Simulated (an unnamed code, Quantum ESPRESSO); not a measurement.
# Simulated XPS, UPS and emission spectra of MoSi2, part 2 of 7

What would valence photoemission of MoSi2 look like, and what sets its shape?

The unnamed code and Quantum ESPRESSO 7.5; DFT, PBE, plane-wave PAW, default files, scalar-relativistic (the session's first sound run).

So far: Set-up; The base run.

The database entry behind the starting cell is an old determination (1927), so it need not match the best structure at ambient conditions.

**2. The base run (continued)**

ELF in the ac plane of the conventional cell at fractional y = 0.000, with atoms of Mo and Si within 0.2 Å of it. It is the smooth field of the valence electrons, not physical close to the nuclei.

Ten even steps from '_' (0.12) to '@' (0.74), each cell a mean:
```
**%%@@**::__::--..__--##@@%%
%%%%##==....----::....==##%%
----::::::::------::....::--
------------::::::----------
%%%%##**==::..__..::++**%%%%
@@@@%%##==..______::++##%%%%
====++**++::____..--++++====
==::--++**==::..--++**==::--
--::==##%%**==--==##%%**--::
::==**%%%%**++==++##%%%%**--
++**####**++==--==++######**
++++++++++==------==++++++++
++******++==----==++********
==++##%%##**====++**%%%%**++
..::++%%%%**====++##%%##==::
==::--**##++--::==**##++::--
--::--++++--..__..==**++----
****##**++::______--++####**
@@@@%%##==::______::++##@@@@
****++++==::::..::--==++++**
::::::::::--------::::::::::
****==::..::--==--....--++**
%%@@%%++....::--::__::**@@%%
==##@@##::__::--..__--%%@@**
```
Columns run along a (3.2 Å), rows up along c (7.9 Å), edges of the conventional cell, whose origin can differ from the input's. Atoms in or near the plane, at fractional coordinates: Mo at (0.00, 0.00), Si at (0.00, 0.67), Si at (0.00, 0.33).

Valence density in the ac plane of the conventional cell at fractional y = 0.000, with atoms of Mo and Si within 0.2 Å of it. It is the smooth field of the valence electrons, not physical close to the nuclei.

Ten steps, logarithmic in the rise over the least value, from '0' (0.1 e/Å³) to '9' (6.5 e/Å³), each cell a mean:
```
99975322235899
88754322234688
65443222233455
43332222223333
43332222222334
44333211223344
23333221223333
01333222233320
12333322233331
33333322233333
33333222233333
33333222223333
33333222223333
33333322233333
23333322233332
01333322233321
12333222223321
33333211223333
44332221223334
33332222222333
44433222223344
77643322234567
99864322235789
99975322246899
```
Columns run along a (3.2 Å), rows up along c (7.9 Å), edges of the conventional cell, whose origin can differ from the input's. Atoms in or near the plane, at fractional coordinates: Mo at (0.00, 0.00), Si at (0.00, 0.67), Si at (0.00, 0.33).

Electrostatic potential energy in the ac plane of the conventional cell at fractional y = 0.000, with atoms of Mo and Si within 0.2 Å of it. With pseudopotentials it is smooth inside the atoms' cores, unlike the true potential.

Ten even steps from '0' (-53 eV) to '9' (17 eV), each cell a mean:
```
00147999986300
12468999998632
67889999999876
99999999999999
89999999999999
66789999999876
12478999998632
00258999997420
01368999998521
34689999999754
78899999999988
99999999999999
89999999999999
66789999999876
12478999998632
00258999997420
01368999998521
34689999998754
88899999999988
99999999999999
88999999999988
44689999998754
00258999997410
00037999986200
```
Columns run along a (3.2 Å; values clipped at the 3rd and 97th percentile), rows up along c (7.9 Å), edges of the conventional cell, whose origin can differ from the input's. Atoms in or near the plane, at fractional coordinates: Mo at (0.00, 0.00), Si at (0.00, 0.67), Si at (0.00, 0.33).

The spectra weight each projected shell by its atomic cross section (Dirac–Hartree–Slater) and angular factor, for unpolarised light with the analyser at 54.7° from the beam. Broadening, on top of any smearing of the DOS itself: a Gaussian of 0.1 eV and a Lorentzian of 0.05 eV plus 0 times the binding energy (full widths), Fermi edge at 20 K. Curves are cut 10 eV under the photon energy, above any shell that the free atom's threshold puts out of reach, or at the lower edge of the window: 11.2 eV at 21.2 eV, 36 eV at 60 eV, 36 eV at 900 eV, 36 eV at 1486.7 eV and 36 eV at 5414.7 eV. A star in tables and legends marks shells that hold the states left over by the projection (1.0 % of the filled ones), a stand-in for orbitals that the files don't project on. Dipole terms alone, which is rough above 3 keV; no background, satellites or final-state effects.

Share of each shell in the spectrum's area (%), by photon energy:

| shell | 21.2 eV | 60 eV | 900 eV | 1486.7 eV | 5414.7 eV |
| --- | --- | --- | --- | --- | --- |
| Mo 4p | 0.0 | 43.3 | 63.6 | 72.2 | 86.5 |
| Mo 4d | 96.5 | 31.6 | 27.4 | 20.1 | 6.8 |
| Si 3s | 0.9 | 8.1 | 5.4 | 5.2 | 5.2 |
| Si 3p | 2.5 | 16.7 | 3.1 | 2.0 | 0.6 |

Cross sections used, in Mb an electron:

```
shell  21.2 eV  60 eV  900 eV  1486.7 eV  5414.7 eV
Mo 4p        -   0.32  0.0076     0.0030     1.4e-4
Mo 4d      5.0   0.24  0.0033     8.4e-4     1.1e-5
Si 3s     0.13   0.15  0.0016     5.3e-4     2.1e-5
Si 3p     0.15   0.13  4.1e-4     8.8e-5     1.1e-6
```

The DOS rests on a finite mesh, so a small value at the Fermi level is uncertain. At the Fermi level the DOS is 0.26 states/eV a cell, and on the broadened curves Mo 4d holds 67 % of the total there.

**3. With spin–orbit coupling**

This step: DFT, PBE, plane-wave PAW, default files, with spin-orbit coupling (unnamed code).

Spin–orbit coupling splits and shifts levels of heavy atoms, so the bands are solved again with spinors.

The input, input.yaml:

```yaml
crystal:
  lattice:
    - [-1.6, 1.6, 3.9305]
    - [1.6, -1.6, 3.9305]
    - [1.6, 1.6, -3.9305]
  atoms:
    - { symbol: Mo, position: [0.0, 0.0, 0.0] }
    - { symbol: Si, position: [0.667, 0.667, 0.0] }
    - { symbol: Si, position: [0.333, 0.333, 0.0] }
kpoints:
  mp_grid: { grid: [16, 16, 16] }
  band_path:
    path:
      - [[0.0, 0.0, 0.0], [0.0, 0.0, 0.5], [0.25, 0.25, 0.25], [0.0, 0.5, 0.0], [0.0, 0.0, 0.0], [0.5, 0.5, -0.5], [0.291427, 0.708573, -0.291427]]
      - [[-0.291427, 0.291427, 0.291427], [0.0, 0.0, 0.0]]
      - [[0.0, 0.0, 0.5], [-0.082854, 0.082854, 0.5]]
      - [[0.5, 0.5, -0.082854], [0.5, 0.5, -0.5]]
    npoints: 10
scf:
  occupations: { method: fermi_dirac, width: 0.05 }
  n_extra_bands: 20
hamiltonian:
  xc: pbe
  pseudopotentials: { kind: paw_fr }
output:
  forces: true
  stress: true
  dos:
    projected: true
    de: 0.05
    e_range: [-36, 12]
    nscf_kmesh: { grid: [28, 28, 28] }
    method: { smearing: { sigma: 0.08, scheme: gaussian } }
  fatbands: true
magnetization:
  noncollinear: true
  spin_orbit: true
```

On the command line:

```bash
$ dft run input.yaml --threads 2 --pin off --max-ram 6144MiB --backend cpu --events-out ev --progress --plain --runs-dir out
```

Numbers of over 12 decimals in the logs are rounded to 6 here.

Output:

```text
basis.fft_grid_basis auto: the FFT boxes are laid along the combinations [[1, 0, 1], [0, 1, 1], [0, 0, 1]] of the cell's own vectors, 3.200, 3.200 and 4.535 Å long. The dense box has 24×24×32 points. Along the cell's own vectors, as sized, it would have 32×32×32, 1.78 times as many. Of the 16 symmetry operations that the crystal satisfies within crystal.symmetry.tolerance (time reversal apart; of a slab, those that k [...]
[...]
non-collinear run that drives no moment, with spin-orbit: no starting moment large enough to seed its density (crystal.atoms[].spin), no starting occupations that ask for one, no magnetisation constraint and no magnetic field, so the semilocal B_xc is pinned to zero
Crystal: 3 atoms, lattice volume = 40.248 Å³
Basis set: ecut = 420 eV, 769 PW (Γ), FFT grids on a1+a3, a2+a3, a3, exchange–correlation on 48×48×64 points (8 copies of the dense FFT grid, shifted against one another)
Bands: 42, of which v1, the nominal top of the filled ones, is band 22 counted from 1 (21 counted from 0)
Symmetry: 16 space group operations + 16 with time reversal
[...]
k-points: 349 of 4096
Projection manifold: j_resolved (fully-relativistic pseudo-atomic orbitals)
[...]
SCF iter   1: F=—  HF=-6231.510298 eV  |F-HF|=—  |Δ(HF+E_count)|=         —  Δρ=9.26e-2  dr2=5.31e0  dr2_m=0.00e0 (ungated)  ethr=3.10e-3  |M|=0.00e0 ∫|m|=0.00e0 μB  |m|>n=0.0e0 m-floor=0.0e0 τ_xc=0.0e0  β_m=0.30  ⟨swp⟩=5.5  Hψ=45265  notcnv=0  defer=1794
[...]
spin=Noncollinear: Kerker preconditioning applied to the charge; magnetization (m_x, m_y, m_z) channels mix plain (no charge-response kernel on spin).
SCF iter   2: F=—  HF=-6230.607489 eV  |F-HF|=—  |Δ(HF+E_count)|=   9.03e-1  Δρ=5.31e-2  dr2=1.44e0  dr2_m=0.00e0 (ungated)  ethr=3.10e-3  |M|=0.00e0 ∫|m|=0.00e0 μB  |m|>n=0.0e0 m-floor=0.0e0 τ_xc=0.0e0  β_m=0.47  ⟨swp⟩=2.8  Hψ=13095  notcnv=0  defer=4380
[...]
SCF iter   7: F=-6230.288372 eV  HF=-6230.288372 eV  |F-HF|=5.87e-9  |Δ(HF+E_count)|=   4.90e-7  Δρ=7.55e-6  dr2=1.85e-8  dr2_m=0.00e0 (ungated)  ethr=4.55e-10  |M|=0.00e0 ∫|m|=0.00e0 μB  |m|>n=0.0e0 m-floor=0.0e0 τ_xc=0.0e0  ⟨swp⟩=9.2  Hψ=41450  notcnv=0
SCF 1 converged in 7 iterations: F = -6230.288372 eV  dr2 = 1.85e-8
[...]
NSCF: frozen V_eff on 94 k-points
[...]
SCF converged after 7 iterations
Magnetization: |M| = 0.0000 μB,  M = (+0.0000, +0.0000, +0.0000) μB
Absolute magnetization: 0.0000 μB (∫|m|)
  site 0: m = (+0.0000, +0.0000, +0.0000) μB, |m| = 0.0000 μB  (R = 1.08 Å)
  site 1: m = (+0.0000, +0.0000, +0.0000) μB, |m| = 0.0000 μB  (R = 1.08 Å)
  site 2: m = (+0.0000, +0.0000, +0.0000) μB, |m| = 0.0000 μB  (R = 1.08 Å)
Free energy (F): -6230.288372 eV
[...]
Internal energy: -6230.286066 eV  (E = F + TS)
E sigma→0 (E₀):  -6230.287219 eV
Entropy (-TS):   -0.002307 eV (-0.769 meV/atom)
Fermi energy:    15.979856 eV
[...]
--- Forces (eV/Å), atoms counted from 1 ---
  atom   1  Mo     0.00000000     0.00000000     0.00000000
  atom   2  Si    -0.00000000     0.00000000    -0.27921782
  atom   3  Si     0.00000000     0.00000000     0.27921782
  max |Σ_I F_I| component: 1.11e-16 eV/Å
--- Stress (GPa, compression-positive) ---
        2.645094       0.000000       0.000000
        0.000000       2.645094       0.000000
        0.000000       0.000000       1.436840
  P = ⅓ Tr σ = 2.2423 GPa (22.423 kbar)
--- Band table (eV; the first three rows and the last of 349) ---
  k-point 0: bands = [... 18 lower, 13.3579, 13.3579, 16.3995, 16.3995, 19.0432, 19.0432, 19.0974, 19.0974, ... 16 higher]
  k-point 1: bands = [... 18 lower, 13.8033, 13.8033, 15.9503, 15.9503, 18.6774, 18.6774, 19.3221, 19.3221, ... 16 higher]
  k-point 2: bands = [... 18 lower, 14.3799, 14.3799, 14.9231, 14.9231, 18.2398, 18.2398, 19.3366, 19.3366, ... 16 higher]
  k-point 348: bands = [... 18 lower, 15.4104, 15.4104, 15.4370, 15.4370, 15.5070, 15.5070, 16.5365, 16.5365, ... 16 higher]
```

Elapsed: 5.5 min, on 2 threads of Arm Neoverse V1, shared host; peak memory 2.3 GiB.

Numbers from this step:

| Quantity | Value |
| --- | --- |
| free energy | -6230.2884 eV |
| energy at zero smearing | -6230.2872 eV |
| smearing term TS | 0.002307 eV |
| pressure | 2.242 GPa |
| share of occupied states in no projected shell | 0.0116 of the occupied states in the window |
| DOS at the Fermi level | 0.2399 states/eV/cell |

Electronic bands along the path, in eV, zero at the Fermi level; # counts the bands kept:

| point | #11 | #12 | #13 | #14 | #15 | #16 | #17 | #18 |
| --- | --- | --- | --- | --- | --- | --- | --- | --- |
| Γ | -2.62 | -2.62 | 0.42 | 0.42 | 3.06 | 3.06 | 3.12 | 3.12 |
| halfway | -2.39 | -2.39 | -1.71 | -1.71 | 2.82 | 2.82 | 3.31 | 3.31 |
| X | -3.06 | -3.06 | -1.14 | -1.14 | 2.32 | 2.32 | 2.71 | 2.71 |
| halfway | -2.74 | -2.74 | -1.41 | -1.41 | 1.21 | 1.21 | 2.32 | 2.32 |
| P | -2.09 | -2.09 | -2.02 | -2.02 | 0.23 | 0.23 | 2.32 | 2.32 |
| halfway | -1.90 | -1.90 | -1.80 | -1.80 | 0.38 | 0.38 | 2.17 | 2.17 |
| N | -2.50 | -2.50 | -0.51 | -0.51 | 2.27 | 2.27 | 3.02 | 3.02 |
| halfway | -2.04 | -2.04 | -1.23 | -1.23 | 1.56 | 1.56 | 2.21 | 2.21 |
| Γ | -2.62 | -2.62 | 0.42 | 0.42 | 3.06 | 3.06 | 3.12 | 3.12 |
| halfway | -2.08 | -2.08 | 0.48 | 0.48 | 1.64 | 1.64 | 1.76 | 1.76 |
| M | -0.57 | -0.57 | -0.55 | -0.55 | -0.48 | -0.48 | 0.55 | 0.55 |
| halfway | -1.40 | -1.40 | -0.41 | -0.41 | 0.05 | 0.05 | 1.62 | 1.62 |
| S | -2.32 | -2.32 | -0.42 | -0.42 | 1.51 | 1.51 | 3.08 | 3.08 |
| jump to S0 | -2.32 | -2.32 | -0.42 | -0.42 | 1.51 | 1.51 | 3.08 | 3.08 |
| halfway | -1.85 | -1.85 | -1.66 | -1.66 | 1.70 | 1.70 | 2.21 | 2.21 |
| Γ | -2.62 | -2.62 | 0.42 | 0.42 | 3.06 | 3.06 | 3.12 | 3.12 |
| jump to X | -3.06 | -3.06 | -1.14 | -1.14 | 2.32 | 2.32 | 2.71 | 2.71 |
| halfway | -3.03 | -3.03 | -1.31 | -1.31 | 2.15 | 2.15 | 2.47 | 2.47 |
| R | -2.94 | -2.94 | -1.71 | -1.71 | 1.78 | 1.78 | 1.95 | 1.95 |
| jump to G | -2.94 | -2.94 | -1.71 | -1.71 | 1.78 | 1.78 | 1.95 | 1.95 |
| halfway | -1.68 | -1.68 | -0.76 | -0.76 | 0.03 | 0.03 | 1.50 | 1.50 |
| M | -0.57 | -0.57 | -0.55 | -0.55 | -0.48 | -0.48 | 0.55 | 0.55 |

Of the projections kept (Mo s, Mo d, Si s, Si p, not projected), the largest for each band there; the rest of the weight can lie on other orbitals:

```
point        #11        #12        #13        #14        #15        #16                 #17                 #18
    Γ  Mo d 0.56  Mo d 0.56  Mo d 0.98  Mo d 0.98  Si p 0.54  Si p 0.54  not projected 1.00  not projected 1.00
    X  Mo d 0.78  Mo d 0.78  Si p 0.89  Si p 0.89  Mo d 1.00  Mo d 1.00           Mo d 0.68           Mo d 0.68
    P  Si p 0.58  Si p 0.58  Si p 0.58  Si p 0.58  Mo d 0.43  Mo d 0.43           Mo d 1.00           Mo d 1.00
    N  Mo d 0.74  Mo d 0.74  Mo d 0.94  Mo d 0.94  Mo d 0.86  Mo d 0.86           Si p 0.90           Si p 0.90
    Γ  Mo d 0.56  Mo d 0.56  Mo d 0.98  Mo d 0.98  Si p 0.54  Si p 0.54  not projected 1.00  not projected 1.00
    M  Si p 0.98  Si p 0.98  Mo d 0.91  Mo d 0.91  Si p 0.98  Si p 0.98           Mo d 0.99           Mo d 0.99
```

Simulated valence spectra by photon energy, shown to 13 eV, since a deeper line would dwarf them at some energies; the 100 % can be that line's tail at the edge; this run's widths, added to any smearing of the DOS itself: Gaussian 0.2 eV, Lorentzian 0.1 eV plus 0.03 an eV of depth. The intensity by binding energy, zero at the Fermi level; values in % of the maximum within 13 eV:

```csv
binding energy (eV),21.2 eV,60 eV,1486.7 eV,5950 eV,8047.8 eV
-1.0,0.683,0.725,0.815,1.17,1.31
-0.5,1.14,1.14,1.26,1.61,1.74
0.0,5.81,5.32,5.69,5.52,5.38
0.5,31.1,25.5,29.2,25.8,24.0
1.0,33.0,29.0,31.9,30.1,29.1
1.5,38.9,39.2,39.0,38.8,38.5
2.0,80.1,82.8,80.2,78.9,78.2
2.5,94.8,93.7,95.0,96.0,96.4
3.0,52.4,53.5,55.2,64.0,68.4
3.5,35.0,38.3,39.1,52.0,58.6
4.0,23.8,28.8,28.7,42.6,49.7
4.5,13.8,19.1,18.0,29.0,34.4
5.0,13.8,21.2,18.0,27.7,32.5
5.5,13.8,22.4,17.3,24.7,28.7
6.0,13.9,22.9,17.5,25.3,29.6
6.5,8.66,14.0,12.4,22.0,26.8
7.0,7.65,12.5,12.7,25.5,31.4
7.5,8.25,14.2,15.3,33.4,41.6
8.0,8.98,16.8,18.5,43.2,54.3
8.5,9.33,19.2,21.7,54.1,68.9
9.0,9.68,19.7,22.8,57.7,73.6
9.5,6.77,15.9,18.3,49.1,63.2
10.0,4.54,12.5,14.3,40.3,52.4
10.5,3.31,10.8,12.5,37.2,48.8
11.0,2.15,9.68,11.5,36.3,48.2
11.5,-,8.45,10.4,35.0,47.0
12.0,-,6.40,8.32,29.9,40.7
12.5,-,4.53,6.31,24.0,33.1
```

Spectra as before, but with a recipe of its own (widths, and in some runs the light), which changes peak heights and what is resolved: Gaussian 0.2 eV, Lorentzian 0.1 eV plus 0.03 times the binding energy, linear light, analyser at 0°, Fermi edge at 77 K; some photon energies differ too.

The two runs compared:

| quantity | this run | base run | difference |
| --- | --- | --- | --- |
| DOS at the Fermi level (states/eV/cell) | 0.2399 | 0.2584 | -0.0185 |

**4. With PBEsol**

This step: DFT, PBEsol, plane-wave PAW, default files, scalar-relativistic (unnamed code).

The run is repeated with PBEsol on the same cell, to see how much the levels hang on the functional.

Changes to input.yaml since step 3:

```diff
@@ -20,6 +20,6 @@
   occupations: { method: fermi_dirac, width: 0.05 }
-  n_extra_bands: 20
+  n_extra_bands: 10
 hamiltonian:
-  xc: pbe
-  pseudopotentials: { kind: paw_fr }
+  xc: pbesol
+  pseudopotentials: { kind: paw }
 output:
@@ -32,6 +32,2 @@
     nscf_kmesh: { grid: [28, 28, 28] }
-    method: { smearing: { sigma: 0.08, scheme: gaussian } }
   fatbands: true
-magnetization:
-  noncollinear: true
-  spin_orbit: true
```

Output:

```text
[...]
Crystal: 3 atoms, lattice volume = 40.248 Å³
Basis set: ecut = 420 eV, 769 PW (Γ), FFT grids on a1+a3, a2+a3, a3, exchange–correlation on 48×48×64 points (8 copies of the dense FFT grid, shifted against one another)
Bands: 21, of which v1, the nominal top of the filled ones, is band 11 counted from 1 (10 counted from 0)
Symmetry: 16 space group operations
[...]
k-points: 349 of 4096
[...]
SCF iter   1: F=—  HF=-6142.260364 eV  |F-HF|=—  |Δ(HF+E_count)|=         —  Δρ=5.53e-3  dr2=8.88e-3  ethr=1.77e-3  ⟨swp⟩=5.2  Hψ=38719  notcnv=0  defer=11
[...]
SCF iter   6: F=-6142.257915 eV  HF=-6142.257915 eV  |F-HF|=1.33e-9  |Δ(HF+E_count)|=   8.74e-9  Δρ=2.00e-6  dr2=2.11e-9  ethr=2.33e-10  ⟨swp⟩=6.1  Hψ=32043  notcnv=0
SCF 1 converged in 6 iterations: F = -6142.257915 eV  dr2 = 2.11e-9
[...]
SCF converged after 6 iterations
Free energy (F): -6142.257915 eV
[...]
Internal energy: -6142.255591 eV  (E = F + TS)
E sigma→0 (E₀):  -6142.256753 eV
Entropy (-TS):   -0.002324 eV (-0.775 meV/atom)
Fermi energy:    15.879664 eV
[...]
--- Forces (eV/Å), atoms counted from 1 ---
  atom   1  Mo     0.00000000     0.00000000     0.00000000
  atom   2  Si    -0.00000000     0.00000000    -0.32803615
  atom   3  Si     0.00000000     0.00000000     0.32803615
  max |Σ_I F_I| component: 6.94e-17 eV/Å
--- Stress (GPa, compression-positive) ---
       -2.310666      -0.000000       0.000000
       -0.000000      -2.310666       0.000000
        0.000000       0.000000      -3.591664
  P = ⅓ Tr σ = -2.7377 GPa (-27.377 kbar)
--- Band table (eV; the first three rows and the last of 349) ---
  k-point 0: bands = [... 7 lower, 12.8358, 13.2338, 13.2338, 16.3070, 18.9702, 18.9760, 19.5273, 19.5273, ... 6 higher]
  k-point 1: bands = [... 7 lower, 12.8718, 12.9196, 13.7121, 15.8573, 18.5960, 19.2155, 19.3279, 19.5802, ... 6 higher]
  k-point 2: bands = [... 7 lower, 12.1958, 12.9841, 14.2921, 14.8263, 18.1544, 19.2527, 19.5126, 19.6927, ... 6 higher]
  k-point 348: bands = [... 7 lower, 13.5863, 15.3008, 15.3008, 15.3740, 15.3740, 16.4415, 20.5091, 21.0396, ... 6 higher]
```

The job ended after 28 s (2 threads; peak memory 0.84 GiB).

This step gave:

| Quantity | Value |
| --- | --- |
| free energy | -6142.2579 eV |
| energy at zero smearing | -6142.2568 eV |
| smearing term TS | 0.002324 eV |
| Fermi energy | 15.88 eV |
| pressure | -2.738 GPa |
| share of occupied states in no projected shell | 0.0105 of the occupied states in the window |
| DOS at the Fermi level | 0.2623 states/eV/cell |

The electronic bands at the labelled points (eV, zero at the Fermi level; # counts the bands kept):

| point | #4 | #5 | #6 | #7 | #8 | #9 | #10 | #11 |
| --- | --- | --- | --- | --- | --- | --- | --- | --- |
| Γ | -3.04 | -2.65 | -2.65 | 0.43 | 3.09 | 3.10 | 3.65 | 3.65 |
| halfway | -5.21 | -2.69 | -2.41 | -1.70 | 2.84 | 3.33 | 3.60 | 3.73 |
| X | -5.25 | -4.49 | -3.06 | -1.14 | 2.31 | 2.71 | 3.02 | 3.26 |
| halfway | -5.89 | -3.56 | -2.74 | -1.41 | 1.22 | 2.31 | 3.48 | 3.95 |
| P | -6.24 | -2.77 | -2.05 | -2.05 | 0.23 | 2.31 | 4.00 | 4.00 |
| halfway | -3.76 | -3.16 | -1.88 | -1.81 | 0.38 | 2.17 | 3.33 | 3.99 |
| N | -4.46 | -2.62 | -2.50 | -0.51 | 2.26 | 3.04 | 4.04 | 4.26 |
| halfway | -3.37 | -2.20 | -2.03 | -1.22 | 1.56 | 2.22 | 4.11 | 4.33 |
| Γ | -3.04 | -2.65 | -2.65 | 0.43 | 3.09 | 3.10 | 3.65 | 3.65 |
| halfway | -2.23 | -2.10 | -2.10 | 0.49 | 1.71 | 1.71 | 1.97 | 4.21 |
| M | -2.29 | -0.58 | -0.58 | -0.51 | -0.51 | 0.56 | 4.63 | 5.16 |
| halfway | -2.60 | -1.55 | -1.40 | -0.41 | 0.04 | 1.63 | 4.51 | 5.63 |
| S | -2.79 | -2.40 | -2.32 | -0.42 | 1.50 | 3.06 | 3.57 | 4.52 |
| jump to S0 | -2.79 | -2.40 | -2.32 | -0.42 | 1.50 | 3.06 | 3.57 | 4.52 |
| halfway | -3.45 | -2.33 | -1.84 | -1.66 | 1.69 | 2.21 | 3.88 | 4.66 |
| Γ | -3.04 | -2.65 | -2.65 | 0.43 | 3.09 | 3.10 | 3.65 | 3.65 |
| jump to X | -5.25 | -4.49 | -3.06 | -1.14 | 2.31 | 2.71 | 3.02 | 3.26 |
| halfway | -4.77 | -4.49 | -3.03 | -1.31 | 2.15 | 2.48 | 2.68 | 3.90 |
| R | -4.50 | -3.87 | -2.94 | -1.71 | 1.77 | 1.96 | 2.58 | 4.71 |
| jump to G | -4.50 | -3.87 | -2.94 | -1.71 | 1.77 | 1.96 | 2.58 | 4.71 |
| halfway | -4.46 | -1.74 | -1.69 | -0.76 | 0.01 | 1.50 | 3.62 | 5.86 |
| M | -2.29 | -0.58 | -0.58 | -0.51 | -0.51 | 0.56 | 4.63 | 5.16 |

Of the projections kept (Mo s, Mo d, Si s, Si p, not projected), the largest for each band there; the rest of the weight can lie on other orbitals:

| point | #4 | #5 | #6 | #7 | #8 | #9 | #10 | #11 |
| --- | --- | --- | --- | --- | --- | --- | --- | --- |
| Γ | Mo d 0.98 | Mo d 0.56 | Mo d 0.56 | Mo d 0.98 | Si p 0.53 | not projected 1.00 | Si p 0.85 | Si p 0.85 |
| X | Si s 0.85 | Si p 0.44 | Mo d 0.78 | Si p 0.89 | Mo d 1.00 | Mo d 0.68 | Si p 0.77 | Mo d 0.60 |
| P | Si s 0.59 | Si p 0.58 | Si p 0.58 | Si p 0.58 | Mo d 0.43 | Mo d 1.00 | not projected 0.37 | not projected 0.37 |
| N | Si p 0.94 | Mo d 0.83 | Mo d 0.74 | Mo d 0.94 | Mo d 0.86 | Si p 0.90 | Si s 0.44 | Si p 0.51 |
| Γ | Mo d 0.98 | Mo d 0.56 | Mo d 0.56 | Mo d 0.98 | Si p 0.53 | not projected 1.00 | Si p 0.85 | Si p 0.85 |
| M | Mo d 0.74 | Mo d 0.91 | Mo d 0.91 | Si p 0.98 | Si p 0.98 | Mo d 0.99 | Si p 0.67 | Si s 0.71 |

The two runs compared:

```csv
quantity,this run,base run,difference
DOS at the Fermi level (states/eV/cell),0.2623,0.2584,0.00390
```

Of the bands kept, 2 cross the Fermi level on this path.

[end of part 2 of 7]

[Logs are printed without paths, hosts, clocks, repeated set-up lines and the standing remarks that a program may print on its own settings, such as how far it seeks lower states.]

[Hosts, paths, dates, database ids (printed as entryN), source tags and the programs' standing remarks are cut or masked in the printed files.]

[Maps of the electrostatic potential energy from the unnamed code leave out the sawtooth potential of an applied field or a dipole correction, so their vacuum need not be flat; work functions include it.]

[Peak lists hold at most the 14 tallest peaks of each spectrum; further lines can be left out.]
